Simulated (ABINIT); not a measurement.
# Diamond (Fd-3m, 2 atoms a cell): a self-consistent loop beyond G0W0, cycle by cycle, part 2 of 2

Aim: iterate the self-energy on Diamond (Fd-3m, 2 atoms a cell) and follow the gap from cycle to cycle.

ABINIT 10.8.3; LDA and many-body steps on it, plane waves. Known limits of the many-body steps: not at the basis limit; coarse k mesh.

So far. Step 11 (QSGW, cycle 3): Against the cycle before, the gap moves by +0.033 eV.

## 14. QSGW, cycle 4

This step: QSGW on LDA, plane waves, norm-conserving pseudopotentials.

The input, run.abi:

```
acell 3*1.0 Angstrom
rprim 
  -0.000000000000 1.783370000000 1.783370000000
  1.783370000000 -0.000000000000 1.783370000000
  1.783370000000 1.783370000000 0.000000000000
ntypat 1
znucl 6
natom 2
typat 1 1
xred 
  0.000000000000 0.000000000000 -0.000000000000
  0.250000000000 0.250000000000 0.250000000000
pp_dirpath "pseudos"
pseudos "C.upf"
ecut 37
ngkpt 6 6 6
nshiftk 1
shiftk 0 0 0
kptopt 1
chksymbreak 0
istwfk *1
occopt 1
irdwfk 1
optdriver 4
nband 46
gwcalctyp 28
ecutsigx 37
symsigma 0
nkptgw 16
kptgw 
  0.0000000000 0.0000000000 0.0000000000
  0.1666666667 0.0000000000 0.0000000000
  0.3333333333 0.0000000000 0.0000000000
  0.5000000000 0.0000000000 0.0000000000
  0.1666666667 0.1666666667 0.0000000000
  0.3333333333 0.1666666667 0.0000000000
  0.5000000000 0.1666666667 0.0000000000
  -0.3333333333 0.1666666667 0.0000000000
  -0.1666666667 0.1666666667 0.0000000000
  0.3333333333 0.3333333333 0.0000000000
  0.5000000000 0.3333333333 0.0000000000
  -0.3333333333 0.3333333333 0.0000000000
  0.5000000000 0.5000000000 0.0000000000
  0.5000000000 0.3333333333 0.1666666667
  -0.3333333333 0.3333333333 0.1666666667
  -0.3333333333 0.5000000000 0.1666666667
bdgw 
  1 14
  1 14
  1 14
  1 14
  1 14
  1 14
  1 14
  1 14
  1 14
  1 14
  1 14
  1 14
  1 14
  1 14
  1 14
  1 14
ecuteps 9.7
irdscr 1
ppmodel 1
irdqps 1
rhoqpmix 0.3
indata_prefix "in"
outdata_prefix "out"
tmpdata_prefix "tmp"
```

Started as:

```bash
> OMP_NUM_THREADS=1 mpirun -n 4 abinit run.abi > log
```

Wall time 2.4 min (4 MPI ranks of Arm Neoverse V1, shared host); peak memory 0.91 GiB.

This step gave:

```
quasiparticle gap on the mesh                         : 6.134 eV
gap of the density functional on the mesh             : 4.162 eV
k of the valence top                                  : 0, 0, 0
k of the conduction bottom                            : 0.3333, 0.3333, 0
least direct quasiparticle gap on the computed points : 7.983 eV
```

Against the cycle before, the gap moves by −0.009 eV.

## 15. Screening, 6×6×6 mesh, 46 bands, screening to 264 eV

This step: RPA screening on LDA, plane waves, norm-conserving pseudopotentials.

The input, run.abi:

```
acell 3*1.0 Angstrom
rprim 
  -0.000000000000 1.783370000000 1.783370000000
  1.783370000000 -0.000000000000 1.783370000000
  1.783370000000 1.783370000000 0.000000000000
ntypat 1
znucl 6
natom 2
typat 1 1
xred 
  0.000000000000 0.000000000000 -0.000000000000
  0.250000000000 0.250000000000 0.250000000000
pp_dirpath "pseudos"
pseudos "C.upf"
ecut 37
ngkpt 6 6 6
nshiftk 1
shiftk 0 0 0
kptopt 1
chksymbreak 0
istwfk *1
occopt 1
irdwfk 1
optdriver 3
nband 46
ecuteps 9.7
inclvkb 2
awtr 1
symchi 1
gwcalctyp 28
mbpt_sciss 2.615 eV
nqptdm 1
qptdm 
  0 0 0
indata_prefix "in"
outdata_prefix "out"
tmpdata_prefix "tmp"
```

Wall time 1.7 s (4 MPI ranks); peak memory 0.11 GiB.

This step gave:

```
ε∞ with local fields, on this mesh, along the program's q direction : 4.886
the same without local fields                                       : 5.203
plasma frequency                                                    : 31.18 eV
plane waves in the screening matrix                                 : 113
```

This screening uses the functional's bands under a rigid shift, the mean opening of the cycle before.

## 16. Screening, 6×6×6 mesh, 46 bands, screening to 264 eV

This step: RPA screening on LDA from quasiparticle energies and orbitals, plane waves, norm-conserving pseudopotentials.

run.abi, as its differences from that of step 15:

```diff
@@ -29,7 +29,21 @@
 symchi 1
+irdqps 1
 gwcalctyp 28
-mbpt_sciss 2.615 eV
-nqptdm 1
+nqptdm 15
 qptdm 
-  0 0 0
+  0.1666666667 0.0000000000 0.0000000000
+  0.3333333333 0.0000000000 0.0000000000
+  0.5000000000 0.0000000000 0.0000000000
+  0.1666666667 0.1666666667 0.0000000000
+  0.3333333333 0.1666666667 0.0000000000
+  0.5000000000 0.1666666667 0.0000000000
+  -0.3333333333 0.1666666667 0.0000000000
+  -0.1666666667 0.1666666667 0.0000000000
+  0.3333333333 0.3333333333 0.0000000000
+  0.5000000000 0.3333333333 0.0000000000
+  -0.3333333333 0.3333333333 0.0000000000
+  0.5000000000 0.5000000000 0.0000000000
+  0.5000000000 0.3333333333 0.1666666667
+  -0.3333333333 0.3333333333 0.1666666667
+  -0.3333333333 0.5000000000 0.1666666667
 indata_prefix "in"
```

The input, mrgscr.stdin:

```
2
merged
q0_SCR
out_SCR
1
```

Started as:

```bash
> OMP_NUM_THREADS=1 mpirun -n 4 abinit run.abi > log; mrgscr < mrgscr.stdin
```

It took 9.1 s on 4 MPI ranks; peak memory 0.39 GiB; 36 s of CPU time.

Numbers from this step:

```
plasma frequency                    : 31.18 eV
plane waves in the screening matrix : 113
```

This screening reads the quasiparticle levels of the cycle before.

## 17. QSGW, cycle 5

This step: QSGW on LDA, plane waves, norm-conserving pseudopotentials.

run.abi, as its differences from that of step 16:

```diff
@@ -23,12 +23,10 @@
 irdwfk 1
-optdriver 3
+optdriver 4
 nband 46
-ecuteps 9.7
-inclvkb 2
-awtr 1
-symchi 1
-irdqps 1
 gwcalctyp 28
-nqptdm 15
-qptdm 
+ecutsigx 37
+symsigma 0
+nkptgw 16
+kptgw 
+  0.0000000000 0.0000000000 0.0000000000
   0.1666666667 0.0000000000 0.0000000000
@@ -48,2 +46,24 @@
   -0.3333333333 0.5000000000 0.1666666667
+bdgw 
+  1 14
+  1 14
+  1 14
+  1 14
+  1 14
+  1 14
+  1 14
+  1 14
+  1 14
+  1 14
+  1 14
+  1 14
+  1 14
+  1 14
+  1 14
+  1 14
+ecuteps 9.7
+irdscr 1
+ppmodel 1
+irdqps 1
+rhoqpmix 0.3
 indata_prefix "in"
```

Started as:

```bash
> OMP_NUM_THREADS=1 mpirun -n 4 abinit run.abi > log
```

Run time: 2.4 min. Hardware: 4 MPI ranks; peak memory 0.89 GiB; 9.6 min of CPU time.

Numbers from this step:

```yaml
quasiparticle_gap_on_the_mesh: 6.131 eV
gap_of_the_density_functional_on_the_mesh: 4.162 eV
k_of_the_valence_top: 0, 0, 0
k_of_the_conduction_bottom: 0.3333, 0.3333, 0
least_direct_quasiparticle_gap_on_the_computed_points: 7.983 eV
```

Against the cycle before, the gap moves by −0.003 eV.

## 18. Side by side

Times are wall times on 4 MPI ranks of Arm Neoverse V1, shared host, good to a factor of about two. A run's time includes the screening step that it read.

| run | mesh | bands | screening cutoff (eV) | DFT gap (eV) | gap on the mesh (eV) | direct (eV) | ε∞ used | time |
| --- | --- | --- | --- | --- | --- | --- | --- | --- |
| G0W0 | 6×6×6 | 46 | 264 | 4.162 | 5.641 | 7.395 | 5.77 | 14 s |
| QSGW, cycle 1 | 6×6×6 | 46 | 264 | 4.162 | 5.932 | 7.769 | 5.77 | 2.6 min |
| QSGW, cycle 2 | 6×6×6 | 46 | 264 | 4.162 | 6.110 | 7.946 | 4.97 | 2.6 min |
| QSGW, cycle 3 | 6×6×6 | 46 | 264 | 4.162 | 6.143 | 7.987 | 4.90 | 2.6 min |
| QSGW, cycle 4 | 6×6×6 | 46 | 264 | 4.162 | 6.134 | 7.983 | 4.89 | 2.6 min |
| QSGW, cycle 5 | 6×6×6 | 46 | 264 | 4.162 | 6.131 | 7.983 | 4.89 | 2.6 min |

## 19. Outcome

```json
{
 "G0W0": "5.641 eV",
 "QSGW, cycle 1": "5.932 eV",
 "QSGW, cycle 2": "6.110 eV",
 "QSGW, cycle 3": "6.143 eV",
 "QSGW, cycle 4": "6.134 eV",
 "QSGW, cycle 5": "6.131 eV",
 "known limits": "not at the basis limit; coarse k mesh"
}
```

What this shows: Only the bands that the input lists are updated; the others, empty or deep, keep the functional's energies or take a rigid shift. QSGW ends at 6.13 eV, +0.49 eV from G0W0, after 5 cycles that took 13 min beside the first screening; the last moved the gap by 0.003 eV. Against experiment, by QSGW, cycle 5: the gap of 6.13 eV lies +0.66 eV from the measured 5.47 eV (kind not stated, quoted 2024); the gap of 6.13 eV lies +0.63 eV from the measured 5.5 eV (kind not stated, quoted 2019). These are gaps on the mesh, at modest bands and cutoff. The calculation has static nuclei and no excitons; a measured gap holds zero-point and thermal motion, which mostly lowers it. Bands and cutoff are finite, so the gap is not at the basis limit. The miss can reach some tenths of an eV and take either sign; the mesh is an error of its own. The 6×6×6 mesh is coarse for this cell, which bears on the long-range parts of exchange and screening. In the updated screening the q = 0 part is built from Kohn-Sham bands under a rigid shift, the other q from the quasiparticle levels.

[Paths, hosts, dates, memory and timing lines, banners, echoed tables and standing remarks are left out of the program output.]

[Logs are printed without paths, hosts, clocks, repeated set-up lines and the standing remarks that a program may print on its own settings, such as how far it seeks lower states.]

[Runs of the session that timed out or met a known fault of the program may be left out.]

[Hosts, paths, dates, database ids (printed as entryN), source tags and the programs' standing remarks are cut or masked in the printed files.]

[G0W0 gaps are taken among the corrected bands and points alone; a level outside them can change the order at an edge.]

[Where the unnamed code stands beside ABINIT at settings called matched, ABINIT's density can come from a denser mesh and the files from another edition; pairs whose starting gaps differed by over 0.03 eV were left out, so agreement reads better than it is.]
